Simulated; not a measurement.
# Quasi-harmonic thermodynamics of CaS (Oldhamite, Fm-3m), part 2 of 2

Wanted: α(T), C_P(T) and B(T) of CaS (Oldhamite) in the quasi-harmonic approximation.

Measurements to reproduce:
- heat capacity C_P per formula unit 47.4 J/mol/K near room temperature (given in “High-Throughput Prediction of Finite-Temperature Properties using the Quasi-Harmonic Approximation”, 2016, arXiv:1603.06924)

DFT LDA, scalar-relativistic, plane waves, PAW (the session's first sound run).

So far, isothermal bulk modulus at 298 K (GPa): step 5 (phonons on strained cells, functional LDA, q-mesh 2×2×2) 63.6; step 6 (q-mesh 4×4×4) 63.6.

The database entry behind the starting cell differs from later determinations by our own check (0.1 to 0.3 % short, probably kX units), so it need not match the best structure at ambient conditions.

**7. A new level, relaxed again**

The functional, the potentials or the cutoff change, so the crystal is relaxed again at the new setting.

This step: DFT PBE, scalar-relativistic, plane waves, PAW.

File input.yaml:

```yaml
crystal:
  lattice:
    - [0.0, 2.7818840128, 2.7818840128]
    - [2.7818840128, 0.0, 2.7818840128]
    - [2.7818840128, 2.7818840128, 0.0]
  atoms:
    - { symbol: Ca, position: [0.0, 0.0, 0.0] }
    - { symbol: S, position: [0.5, 0.5, 0.5] }
kpoints:
  mp_grid: { grid: [8, 8, 8] }
hamiltonian:
  xc: pbe
scf:
  occupations: { method: fixed }
output:
  forces: true
  stress: true
  eigenvalues: true
relax:
  adjacent_minimum: "off"
  f_tol: 0.001
  max_steps: 60
  cell: { stress_tol: 0.01 }
```

Started as:

```bash
dft run input.yaml --threads 4 --pin off --max-ram 8192MiB --backend cpu --events-out ev --progress --plain --runs-dir out
```

Wall time 3.5 s (4 threads of Arm Neoverse N1, shared host); peak memory 0.3 GiB; 11 s of CPU time.

Relaxation path:

| step | energy less that of the first step (eV) | largest force component (eV/Å) | pressure (GPa) | volume (Å³) |
| --- | --- | --- | --- | --- |
| 1 | 0.0000 | 0.0000 | 5.28 | 43.06 |
| 2 | -0.0387 | 0.0000 | -2.29 | 48.67 |
| 3 | -0.0540 | 0.0000 | -0.29 | 46.83 |
| 4 | -0.0542 | 0.0000 | 0.02 | 46.57 |
| 5 | -0.0542 | 0.0000 | 0.00 | 46.58 |
| 6* | -0.0543 | 0.0000 | 0.00 | 46.58 |

Relaxation steps marked * repeat the geometry before them on a plane-wave basis chosen anew for their cell, so energy and pressure can jump there.

Forces are held to the 48 operations that the run works with; a distortion that breaks them can't arise in this run.

```
conventional cell, symmetrised  before  after  change
                         a (Å)   5.564  5.712  +2.7 %
                         b (Å)   5.564  5.712  +2.7 %
                         c (Å)   5.564  5.712  +2.7 %
              volume (Å³/atom)   21.53  23.29  +8.2 %
```

The relaxed structure:

```cif
data_structure
_symmetry_space_group_name_H-M 'P 1'
_symmetry_Int_Tables_number 1
_cell_length_a 4.0388
_cell_length_b 4.0388
_cell_length_c 4.0388
_cell_angle_alpha 60.000
_cell_angle_beta 60.000
_cell_angle_gamma 60.000
_cell_volume 46.58
loop_
_atom_site_label
_atom_site_type_symbol
_atom_site_fract_x
_atom_site_fract_y
_atom_site_fract_z
_atom_site_occupancy
Ca1 Ca 0.00000 0.00000 0.00000 1
S2 S 0.50000 0.50000 0.50000 1
```

This step gave:

- pressure: 0.002922 GPa
- gap on the k-mesh: 2.381 eV
- volume per atom: 23.29 Å³

The residual pressure is 0.0029 GPa, small enough for phonons.

**8. The quasi-harmonic study, q-mesh 4×4×4 (run 2)**

input.yaml, the sections that differ from step 7:

```yaml
crystal:
  lattice:
    - [0.0, 2.8558422589, 2.8558422589]
    - [2.8558422589, 0.0, 2.8558422589]
    - [2.8558422589, 2.8558422589, 0.0]
  atoms:
    - { symbol: Ca, position: [0.0, 0.0, 0.0] }
    - { symbol: S, position: [0.5, 0.5, 0.5] }
output:
  eigenvalues: true
phonons:
  method: dfpt
  qmesh: [4, 4, 4]
  temperatures: { t_max: 800.0, t_step: 50 }
  thermal_expansion: {}
# kpoints, hamiltonian, scf: as in step 7
# relax: removed
```

The job ended after 11 min (4 threads; peak memory 1.1 GiB).

Changing the level of theory (LDA → PBE) takes the volume expansion at 298 K from 39.8 to 47.4 × 10⁻⁶/K and B_T from 63.6 to 52.9 GPa.

**9. Side by side**

Times are for 4 threads of Arm Neoverse N1, shared host. The runs compared:

```
no.  functional  cutoff (eV)  k-mesh  q-mesh  method  pressure (GPa)  volume expansion coefficient at 298 K (1e-6/K)  C_P at 298 K (J/mol-atom/K)  isothermal bulk modulus at 298 K (GPa)     time  memory (GiB)
  1         lda        487.2   8×8×8   2×2×2    dfpt               0                                           39.94                        23.32                                   63.62    2 min          0.59
  2         lda        487.2   8×8×8   4×4×4    dfpt               0                                           39.84                        23.31                                   63.57  9.7 min           1.0
  3         pbe        487.2   8×8×8   4×4×4    dfpt               0                                           47.41                        23.72                                   52.93   11 min           1.1
```

The runs together, line volume. Expansion coefficient, volume against temperature; values in 1e-6/K:

| temperature (K) | lda, 487.2, 8×8×8, 2×2×2, dfpt, 0 | lda, 487.2, 8×8×8, 4×4×4, dfpt, 0 | pbe, 487.2, 8×8×8, 4×4×4, dfpt, 0 |
| --- | --- | --- | --- |
| 0 | 0 | 0 | 0 |
| 50 | 4.72 | 4.65 | 7.19 |
| 100 | 20.1 | 20.0 | 26.2 |
| 150 | 29.8 | 29.7 | 36.7 |
| 200 | 35.0 | 34.9 | 42.1 |
| 250 | 38.0 | 37.9 | 45.3 |
| 298 | 39.9 | 39.8 | 47.4 |
| 300 | 40 | 39.9 | 47.5 |
| 350 | 41.5 | 41.4 | 49.2 |
| 400 | 42.6 | 42.5 | 50.6 |
| 450 | 43.6 | 43.6 | 51.9 |
| 500 | 44.5 | 44.5 | 53.1 |
| 550 | 45.4 | 45.3 | 54.3 |
| 600 | 46.2 | 46.1 | 55.5 |
| 650 | 47.0 | 47.0 | 56.7 |
| 700 | 47.7 | 47.8 | 57.9 |
| 750 | 48.5 | 48.5 | 59.2 |
| 800 | 49.3 | 49.4 | 60.5 |

The runs together, line C_P. Heat capacity, C_P against temperature; values in J/mol-atom/K:

```csv
temperature (K),"lda, 487.2, 8×8×8, 2×2×2, dfpt, 0","lda, 487.2, 8×8×8, 4×4×4, dfpt, 0","pbe, 487.2, 8×8×8, 4×4×4, dfpt, 0"
0,0,0,0
50,3.64,3.69,4.44
100,12.9,12.9,14.1
150,18.2,18.2,19.1
200,20.9,20.9,21.6
250,22.4,22.4,22.9
298,23.3,23.3,23.7
300,23.3,23.3,23.7
350,24.0,23.9,24.3
400,24.4,24.4,24.7
450,24.7,24.7,25.1
500,25.0,25.0,25.3
550,25.2,25.2,25.6
600,25.5,25.4,25.8
650,25.6,25.6,26.0
700,25.8,25.8,26.2
750,26.0,26.0,26.4
800,26.1,26.1,26.7
```

**10. Outcome**

```yaml
settings_of_these_figures: PBE, 487.2 eV, k 8×8×8, q 4×4×4
volume_expansion_coefficient_at_298_k: 47.41 1e-6/K
c_p_at_298_k: 23.72 J/mol-atom/K
entropy_at_298_k: 29.50 J/mol-atom/K
isothermal_bulk_modulus_at_298_k: 52.93 GPa
grueneisen_parameter_at_298_k: 1.541
volume_at_298_k: 23.66 Å³/atom
principal_linear_expansion_coefficients_at_298_k: 15.81, 15.81, 15.81 1e-6/K
```

Near room temperature CaS (Oldhamite) expands by 47.4 × 10⁻⁶/K in volume by PBE, with C_P = 23.7 J/(mol K) per mole of atoms and B_T = 52.9 GPa. C_P at room temperature is 95 % of the classical 3R an atom; C_V is 93 %, and the rest is expansion work. A measured heat capacity per formula unit near room temperature is 47.4 J/mol/K (arXiv:1603.06924); the calculated 47.4 J/mol/K agrees within half a per cent. The levels of theory differ by up to 7.6 × 10⁻⁶/K in the volume expansion at 298 K.

[Logs are printed without paths, hosts, clocks, repeated set-up lines and the standing remarks that a program may print on its own settings, such as how far it seeks lower states.]

[Hosts, paths, dates, database ids (printed as entryN), source tags and the programs' standing remarks are cut or masked in the printed files.]

[A step with changed settings may run another functional than the one named; its input shows which.]
